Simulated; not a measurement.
# SnH5CN2Cl3 (Amm2): bands and screening cutoff converge together

Wanted: the G0W0 gap of SnH5CN2Cl3 (Amm2) over a grid of bands and cutoffs.

Calculated with an electronic-structure code; G0W0 on PBE, plane waves, PAW; PAW set soft_1.

### Step 1. The starting structure

It takes space group Amm2 (No. 38, orthorhombic). The conventional cell has a = 6.040 Å, b = 7.718 Å, c = 8.308 Å, α = 90.00°, β = 90.00°, γ = 90.00°. Sn has 6 Cl at 2.74 to 3.03 Å nearest. Nearest to H lie 1 N at 1.02 Å. H has 1 N at 1.01 Å nearest. Nearest to H lie 1 C at 1.09 Å. Nearest to C lie 1 H at 1.09 Å and 2 N at 1.31 Å. N has 2 H at 1.01 to 1.02 Å and 1 C at 1.31 Å nearest. Farther neighbours and most contacts between anions are not listed.

The cell and positions are those that the Materials Project relaxed with its own functionals (PBE, PBE+U or r2SCAN), kept fixed.

### Step 2. 155 empty bands, screening to 50 eV

G0W0 replaces the xc potential by the self-energy, built once from these orbitals. Only a window of levels is corrected, while the sums run over the empty bands that the input names. This step takes PAW set soft_1 files.

The input, input.yaml:

```yaml
crystal:
  lattice:
    - [6.040487, 0.0, 0.0]
    - [0.0, 3.859191, 4.153885]
    - [0.0, -3.859191, 4.153885]
  atoms:
    - { symbol: Sn, position: [0.5, 0.372251, 0.372251] }
    - { symbol: H, position: [0.205496, 0.725508, 0.725508] }
    - { symbol: H, position: [0.794504, 0.725508, 0.725508] }
    - { symbol: H, position: [0.329683, 0.916176, 0.916176] }
    - { symbol: H, position: [0.670317, 0.916176, 0.916176] }
    - { symbol: H, position: [0.0, 0.053322, 0.053322] }
    - { symbol: C, position: [0.0, 0.921717, 0.921717] }
    - { symbol: "N", position: [0.191086, 0.847581, 0.847581] }
    - { symbol: "N", position: [0.808914, 0.847581, 0.847581] }
    - { symbol: Cl, position: [0.5, 0.855812, 0.351215] }
    - { symbol: Cl, position: [0.5, 0.351215, 0.855812] }
    - { symbol: Cl, position: [0.0, 0.393951, 0.393951] }
kpoints:
  mp_grid: { grid: [2, 2, 2] }
hamiltonian:
  xc: pbe
  pseudopotentials: { kind: paw, paw: { folder: soft_1 } }
scf:
  occupations: { method: fixed }
gw:
  n_empty_bands: 155
  ecut_chi: 50
  qp_bands: [v4, c4]
  qp_kpoints: band_edges
  screening: { model: contour_deformation }
```

Run with:

```
> dft run input.yaml --threads 2 --pin off --max-ram 92160MiB --backend cuda --events-out ev --progress --plain --runs-dir out --devices 1 --max-vram 13GiB
```

Numbers of over 12 decimals in the logs are rounded to 6 here.

The program printed:

```text
GPUs: using 1 of 1 available (devices: 1).
Engine: dft, x86_64-unknown-linux-gnu
Pseudopotentials: kind: paw
Pseudopotential: Sn, paw, valence charge 14, recommended cutoff 420 eV (normal), soft_1/Sn.paw
Pseudopotential: H, paw, valence charge 1, recommended cutoff 420 eV (normal), soft_1/H.paw
Pseudopotential: C, paw, valence charge 4, recommended cutoff 420 eV (normal), soft_1/C.paw
Pseudopotential: N, paw, valence charge 5, recommended cutoff 420 eV (normal), soft_1/N.paw
Pseudopotential: Cl, paw, valence charge 7, recommended cutoff 420 eV (normal), soft_1/Cl.paw
Functional definition: PBE
  parameter kappa = 0.804
  parameter beta = 0.066725
  exchange = pbe_x(kappa = kappa, mu = beta*pi^2/3)
  correlation = pbe_c(beta = beta)
device memory: the entry about to start is reckoned to put 1.7 GiB on a device that reports 36.8 GiB free (of which the cap on the GPU budget leaves the run 13.0 GiB)
GPU FFT provider: cuFFT
GPU libraries: cuBLAS 13.8.2, cuFFT 12.4.0, cuSOLVER 12.3.4
Crystal: 12 atoms, lattice volume = 193.666 Å³
Basis set: ecut = 420 eV, 3785 PW (Γ)
Bands: 39, of which v1, the nominal top of the filled ones, is band 27 counted from 1 (26 counted from 0)
Symmetry: 4 space group operations
Space group: Amm2 (ITA 38), of the structure as read, at distance tolerance 5.8e-5 Å
k-points: 6 of 8
Non-local potential: Sn, projectors of the file, l = 0: 2, l = 1: 2, l = 2: 2, l = 3: 1
Non-local potential: H, projectors of the file, l = 0: 2, l = 1: 1
Non-local potential: C, projectors of the file, l = 0: 2, l = 1: 2, l = 2: 1
Non-local potential: N, projectors of the file, l = 0: 2, l = 1: 2, l = 2: 1
Non-local potential: Cl, projectors of the file, l = 0: 2, l = 1: 2, l = 2: 1
PAW form: soft (Blöchl's): semilocal exchange-correlation on the pseudo side does not see the compensation charge
PAW one-centre angular grid: Sn, 590 points (default); XC on 64 Gauss nodes
PAW one-centre angular grid: H, 110 points (default); XC on 64 Gauss nodes
PAW one-centre angular grid: C, 110 points (default); XC on 64 Gauss nodes
PAW one-centre angular grid: N, 110 points (default); XC on 64 Gauss nodes
PAW one-centre angular grid: Cl, 110 points (default); XC on 64 Gauss nodes
Initial density: superposition of atomic densities (chi_scale 0.1, normalization cell), built separately for each of the 2 bonded fragments (scf.initial_density.interfragment_charge_transfer: auto; true builds it for the cell as a whole; a typed value also counts as a typed key of the start: scf.initial_density.chi_scale says what that changes, if anything)
Initial wavefunctions: pseudopotential atomic-orbital guess
GPU buffer pool allocated for 72000 grid points (all kernels)
GPU transforms: local potential and band sums: pruned to the plane-wave sphere, on 45×40×40
Functional: x = pbe(κ = 0.804, μ = 0.219515), c = pbe(β = 0.066725)
SCF iter   1: F=—  HF=-10369.682744 eV  |F-HF|=—  |Δ(HF+E_count)|=         —  Δρ=7.28e-2  dr2=8.74e0  ethr=3.10e-3  ⟨swp⟩=5.0  Hψ=906  notcnv=0  defer=54
preconditioner: auto → Resta (q_TF=auto, 2.205 Å⁻¹)  ε∞=2.9  [insulator: Δε(μ)=1.127 eV  Ē_g=12.339 eV  n_scr=28 (ndim 8)  ℏωp=16.9 eV  f_vac=0.051  ε∞_Penn≈2.9]
SCF iter   2: F=—  HF=-10367.264790 eV  |F-HF|=—  |Δ(HF+E_count)|=    2.42e0  Δρ=3.25e-2  dr2=1.38e0  ethr=3.10e-3  ⟨swp⟩=3.0  Hψ=529  notcnv=0  defer=59
SCF iter   3: F=—  HF=-10366.977137 eV  |F-HF|=—  |Δ(HF+E_count)|=   2.88e-1  Δρ=1.17e-2  dr2=2.27e-1  ethr=2.56e-3  ⟨swp⟩=2.0  Hψ=372  notcnv=0  defer=59
SCF iter   4: F=—  HF=-10366.954933 eV  |F-HF|=—  |Δ(HF+E_count)|=   2.22e-2  Δρ=2.76e-3  dr2=1.60e-2  ethr=4.20e-4  ⟨swp⟩=2.0  Hψ=341  notcnv=0  defer=60
SCF iter   5: F=—  HF=-10366.960270 eV  |F-HF|=—  |Δ(HF+E_count)|=   5.34e-3  Δρ=8.56e-4  dr2=1.74e-3  ethr=2.96e-5  ⟨swp⟩=2.0  Hψ=331  notcnv=0  defer=60
[...]
SCF 1 converged in 9 iterations: F = -10366.961973 eV  dr2 = 1.15e-8
[...]
device memory: the entry about to start is reckoned to put 2.2 GiB on a device that reports 37.3 GiB free (of which the cap on the GPU budget leaves the run 13.0 GiB)
NSCF: frozen V_eff on 6 k-points
[...]
device memory: the entry about to start is reckoned to put 2.8 GiB on a device that reports 37.4 GiB free (of which the cap on the GPU budget leaves the run 13.0 GiB)
NSCF: frozen V_eff on 6 k-points
G₀W₀ screening: q 1/6
[... further progress lines ...]
device memory: the entry about to start is reckoned to put 0.7 GiB on a device that reports 37.3 GiB free (of which the cap on the GPU budget leaves the run 13.0 GiB)
NSCF: frozen V_eff on 1 k-points
device memory: the entry about to start is reckoned to put 0.7 GiB on a device that reports 37.3 GiB free (of which the cap on the GPU budget leaves the run 13.0 GiB)
NSCF: frozen V_eff on 1 k-points
SCF converged after 9 iterations
Free energy (F): -10366.961973 eV
Harris-Foulkes:  -10366.961973 eV  (|F-HF|=2.08e-8)
Internal energy: -10366.961973 eV  (E = F + TS)
E sigma→0 (E₀):  -10366.961973 eV
Fermi energy:    2.726207 eV
--- Per-component energies (eV) ---
  E_band       = -412.269816
  E_kinetic    = 1038.467940
  E_local      = -3361.057209  (includes V_loc(G=0)·N_el)
  E_nonlocal   = 336.045655
  E_hartree    = 1323.349533
  E_xc         = -654.927117
  E_vxc        = -689.896928  (∫ρ·V_xc dr)
  E_paw        = -6705.472996  (= ΣΔE_a)
  E_vpaw       = -382.525205  (= ΣTr[D̂ρ^β])
  E_aug_tail   = -0.002679  (compensation charges beyond the density's cutoff)
  E_ewald      = -2343.365099
  E_smearing   = -0.000000  (= −TS)
  E_closure    = -0.000000  (closes the sum)
  Σ components = -10366.961973   (vs F -10366.961973, Δ=0.00e0)
--- Band table (eV; the first three rows and the last of 6) ---
  k-point 0: bands = [... 23 lower, 0.1023, 0.3613, 0.6110, 0.8246, 5.4829, 6.4660, 7.0798, 7.7506, ... 8 higher]
  k-point 1: bands = [... 23 lower, 0.5001, 0.5245, 0.7341, 1.0974, 4.9894, 5.5191, 6.6668, 7.3848, ... 8 higher]
  k-point 2: bands = [... 23 lower, 0.4163, 0.6277, 0.6805, 2.0850, 4.4968, 4.5121, 5.6514, 6.2296, ... 8 higher]
  k-point 5: bands = [... 23 lower, 0.3208, 0.7376, 0.9153, 2.7262, 3.9796, 4.3052, 4.3741, 5.7031, ... 8 higher]
--- G₀W₀: contour deformation, 6 samples at zero and on the imaginary axis and 1 off it, 8 q-points, 155 empty bands' worth ---
  eigenvalues of the whole cell's RPA ε∞ on this k-mesh (on a slab, of 1 + 4πα/V) = 8.6557, 10.0377, 10.2999; static W/v taken at q = 0 is 0.103847
  gw.qp_kpoints: band_edges: 6 of 6 stored k-points solved, in 1 pass; an edge of the gap read off the rows below is read off those points alone
    ik  band        ε_KS         Σx   Σc(E_QP)       V_xc       Z   E_QP_lin       E_QP  E_QP is
     0    24      0.1023   -20.4587     3.7268   -16.1036  0.7059    -0.5472    -0.5260  root
     0    25      0.3613   -20.4727     3.6941   -16.1872  0.7008    -0.2483    -0.2300  root
     0    26      0.6110   -20.0854     3.7872   -15.6148  0.6967    -0.0990    -0.0724  root
     0    27      0.8246   -20.4398     3.8966   -15.8516  0.6959     0.1056     0.1329  root
     0    28      5.4829    -8.7389    -3.8650   -14.2393  0.7498     7.1898     7.1182  root
     0    29      6.4660    -5.6518    -3.9473   -10.2420  0.7677     7.1282     7.1088  root
     0    30      7.0798    -9.4317    -4.1372   -14.3275  0.6977     7.8767     7.8383  root
     0    31      7.7506    -7.6516    -4.0727   -12.3950  0.7199     8.4462     8.4214  root
     1    24      0.5001   -21.0545     3.7022   -16.7940  0.7137    -0.0732    -0.0582  root
     1    25      0.5245   -19.9258     3.7555   -15.4827  0.6978    -0.1907    -0.1630  root
     1    26      0.7341   -20.2036     3.8772   -15.6205  0.6955    -0.0007     0.0282  root
     1    27      1.0974   -19.9326     2.7070   -16.8480  0.7187     0.7127     0.7197  root
     1    28      4.9894    -8.3865    -3.7144   -12.8063  0.7412     5.7212     5.6948  root
     1    29      5.5191    -8.9655    -3.9383   -14.6177  0.7480     7.3101     7.2328  root
[...]
5    27      2.7262   -19.6743     1.9600   -17.5458  0.7343     2.5568     2.5577  root
     5    28      3.9796    -6.9387    -3.5213   -10.9846  0.7525     4.5159     4.5041  root
     5    29      4.3052    -7.6237    -3.6339   -11.8742  0.7508     4.9396     4.9218  root
     5    30      4.3741    -7.4015    -3.6332   -11.6396  0.7497     4.9959     4.9789  root
     5    31      5.7031    -9.3505    -4.0468   -15.2533  0.7446     7.6486     7.5592  root
```

Run time: 9 s. Hardware: 1 × NVIDIA H100 80GB HBM3 (shared by 6 runs) with 2 threads of AMD EPYC 7R13 (Zen 3), shared host; peak memory 1.2 GiB; 7.2 s of CPU time.

The column dr2 measures how far the density is from self-consistency, as an energy; F and HF (Harris–Foulkes) agree once it is small.

This step gave:

- bands summed: 182
- RPA ε∞ on this mesh (eigenvalues): 8.656, 10.04, 10.30
- plane waves in the screening matrix: 163
- q-points in the mesh: 8
- G0W0 gap on the mesh: 1.946 eV
- k of the valence top: -0.5, -0.5, -0.5
- k of the conduction bottom: -0.5, -0.5, -0.5
- starting gap on the mesh: 1.253 eV
- Z at the valence top: 0.7343
- Z at the conduction bottom: 0.7525
- least direct G0W0 gap on the computed points: 1.946 eV

The gap on the mesh goes from 1.25 eV to 1.95 eV, a correction of +0.69 eV. Between the two edge states, bare exchange in place of the xc potential would open the gap by 6.17 eV, and correlation takes back 5.48 eV.

### Step 3. 807 empty bands, screening to 50 eV

input.yaml: that of step 2 with these lines changed.

```diff
@@ -26,3 +26,3 @@
 gw:
-  n_empty_bands: 155
+  n_empty_bands: 807
   ecut_chi: 50
```

The program printed:

```text
GPUs: using 1 of 1 available (devices: 1).
[...]
GPU FFT provider: cuFFT
GPU libraries: cuBLAS 13.8.2, cuFFT 12.4.0, cuSOLVER 12.3.4
Crystal: 12 atoms, lattice volume = 193.666 Å³
Basis set: ecut = 420 eV, 3785 PW (Γ)
Bands: 39, of which v1, the nominal top of the filled ones, is band 27 counted from 1 (26 counted from 0)
Symmetry: 4 space group operations
[...]
k-points: 6 of 8
[...]
0    31      7.7506    -7.6516    -4.2714   -12.3950  0.7182     8.2313     8.2226  root
[...]
5    28      3.9796    -6.9387    -3.7077   -10.9846  0.7523     4.3221     4.3177  root
     5    29      4.3052    -7.6237    -3.8321   -11.8742  0.7504     4.7310     4.7236  root
     5    30      4.3741    -7.4015    -3.8285   -11.6396  0.7493     4.7906     4.7836  root
     5    31      5.7031    -9.3505    -4.2958   -15.2533  0.7434     7.3871     7.3102  root
[key lines of the parts left out:]
SCF converged after 9 iterations
Free energy (F): -10366.961973 eV
Fermi energy:    2.726207 eV
```

It took 23 s on 1 × NVIDIA H100 80GB HBM3 (shared by 6 runs) with 2 threads; peak memory 1.6 GiB.

This step gave:

| Item | Value |
| --- | --- |
| bands summed | 834 |
| RPA ε∞ on this mesh (eigenvalues) | 8.695, 10.09, 10.35 |
| plane waves in the screening matrix | 163 |
| G0W0 gap on the mesh | 1.953 eV |
| k of the valence top | -0.5, -0.5, -0.5 |
| k of the conduction bottom | -0.5, -0.5, -0.5 |
| starting gap on the mesh | 1.253 eV |
| least direct G0W0 gap on the computed points | 1.953 eV |

Against the run with 2×2×2 mesh, 155 empty bands, screening to 50 eV, PAW set soft_1 files, the gap moves by +0.007 eV.

### Step 4. 439 empty bands, screening to 100 eV

Bands and screening cutoff are moved together, since each hides the error of the other.

input.yaml: that of step 3 with these lines changed.

```diff
@@ -26,4 +26,4 @@
 gw:
-  n_empty_bands: 807
-  ecut_chi: 50
+  n_empty_bands: 439
+  ecut_chi: 100
   qp_bands: [v4, c4]
```

The program printed:

```text
GPUs: using 1 of 1 available (devices: 1).
[...]
GPU FFT provider: cuFFT
GPU libraries: cuBLAS 13.8.2, cuFFT 12.4.0, cuSOLVER 12.3.4
Crystal: 12 atoms, lattice volume = 193.666 Å³
Basis set: ecut = 420 eV, 3785 PW (Γ)
Bands: 39, of which v1, the nominal top of the filled ones, is band 27 counted from 1 (26 counted from 0)
Symmetry: 4 space group operations
[...]
k-points: 6 of 8
[...]
1    24      0.5001   -21.0545     3.4233   -16.7940  0.7064    -0.3775    -0.3371  root
[...]
5    28      3.9796    -6.9387    -3.7369   -10.9846  0.7510     4.2922     4.2885  root
     5    29      4.3052    -7.6237    -3.8729   -11.8742  0.7486     4.6887     4.6828  root
     5    30      4.3741    -7.4015    -3.8696   -11.6396  0.7475     4.7481     4.7426  root
     5    31      5.7031    -9.3505    -4.4444   -15.2533  0.7358     7.2219     7.1616  root
[key lines of the parts left out:]
SCF converged after 9 iterations
Free energy (F): -10366.961973 eV
Fermi energy:    2.726207 eV
```

It took 17 s on 1 × NVIDIA H100 80GB HBM3 (shared by 6 runs) with 2 threads; peak memory 1.5 GiB.

The G0W0 gap on the mesh is 2.127 eV.

### Step 5. 2285 empty bands, screening to 100 eV

input.yaml: that of step 4 with these lines changed.

```diff
@@ -26,3 +26,3 @@
 gw:
-  n_empty_bands: 439
+  n_empty_bands: 2285
   ecut_chi: 100
```

The program printed:

```text
GPUs: using 1 of 1 available (devices: 1).
[...]
GPU FFT provider: cuFFT
GPU libraries: cuBLAS 13.8.2, cuFFT 12.4.0, cuSOLVER 12.3.4
Crystal: 12 atoms, lattice volume = 193.666 Å³
Basis set: ecut = 420 eV, 3785 PW (Γ)
Bands: 39, of which v1, the nominal top of the filled ones, is band 27 counted from 1 (26 counted from 0)
Symmetry: 4 space group operations
[...]
k-points: 6 of 8
[...]
5    27      2.7262   -19.6743     1.4503   -17.5458  0.7280     2.0273     2.0480  root
     5    28      3.9796    -6.9387    -3.8251   -10.9846  0.7508     4.2021     4.2004  root
     5    29      4.3052    -7.6237    -3.9694   -11.8742  0.7484     4.5894     4.5864  root
     5    30      4.3741    -7.4015    -3.9652   -11.6396  0.7473     4.6499     4.6470  root
     5    31      5.7031    -9.3505    -4.6941   -15.2533  0.7354     7.0773     6.9119  root ?
[key lines of the parts left out:]
SCF converged after 9 iterations
Free energy (F): -10366.961973 eV
Fermi energy:    2.726207 eV
```

Wall time 2.1 min (1 × NVIDIA H100 80GB HBM3 (shared by 6 runs) with 2 threads); peak memory 3.6 GiB.

The G0W0 gap on the mesh is 2.152 eV.

### Step 6. 155 empty bands, screening to 150 eV

input.yaml: that of step 5 with these lines changed.

```diff
@@ -26,4 +26,4 @@
 gw:
-  n_empty_bands: 2285
-  ecut_chi: 100
+  n_empty_bands: 155
+  ecut_chi: 150
   qp_bands: [v4, c4]
```

The program printed:

```text
GPUs: using 1 of 1 available (devices: 1).
[...]
GPU FFT provider: cuFFT
GPU libraries: cuBLAS 13.8.2, cuFFT 12.4.0, cuSOLVER 12.3.4
Crystal: 12 atoms, lattice volume = 193.666 Å³
Basis set: ecut = 420 eV, 3785 PW (Γ)
Bands: 39, of which v1, the nominal top of the filled ones, is band 27 counted from 1 (26 counted from 0)
Symmetry: 4 space group operations
[...]
k-points: 6 of 8
[...]
0    31      7.7506    -7.6516    -4.0910   -12.3950  0.7180     8.4266     8.4031  root
[...]
5    28      3.9796    -6.9387    -3.5091   -10.9846  0.7515     4.5287     4.5163  root
     5    29      4.3052    -7.6237    -3.6267   -11.8742  0.7493     4.9472     4.9290  root
     5    30      4.3741    -7.4015    -3.6282   -11.6396  0.7481     5.0014     4.9840  root
     5    31      5.7031    -9.3505    -4.1096   -15.2533  0.7354     7.5781     7.4964  root
[key lines of the parts left out:]
SCF converged after 9 iterations
Free energy (F): -10366.961973 eV
Fermi energy:    2.726207 eV
```

Elapsed: 8.9 s, on 1 × NVIDIA H100 80GB HBM3 (shared by 6 runs) with 2 threads; peak memory 1.7 GiB.

The G0W0 gap on the mesh is 2.077 eV.

(Continued in part 2 of 2.)

[Paths, hosts, dates, memory and timing lines, banners, echoed tables and standing remarks are left out of the program output.]

[Logs are printed without paths, hosts, clocks, repeated set-up lines and the standing remarks that a program may print on its own settings, such as how far it seeks lower states.]

[Runs of the session that timed out or met a known fault of the program may be left out.]

[Cells called generated may have been cut or substituted from an entry of the Crystallography Open Database or the Materials Project.]

[Hosts, paths, dates, database ids (printed as entryN), source tags and the programs' standing remarks are cut or masked in the printed files.]
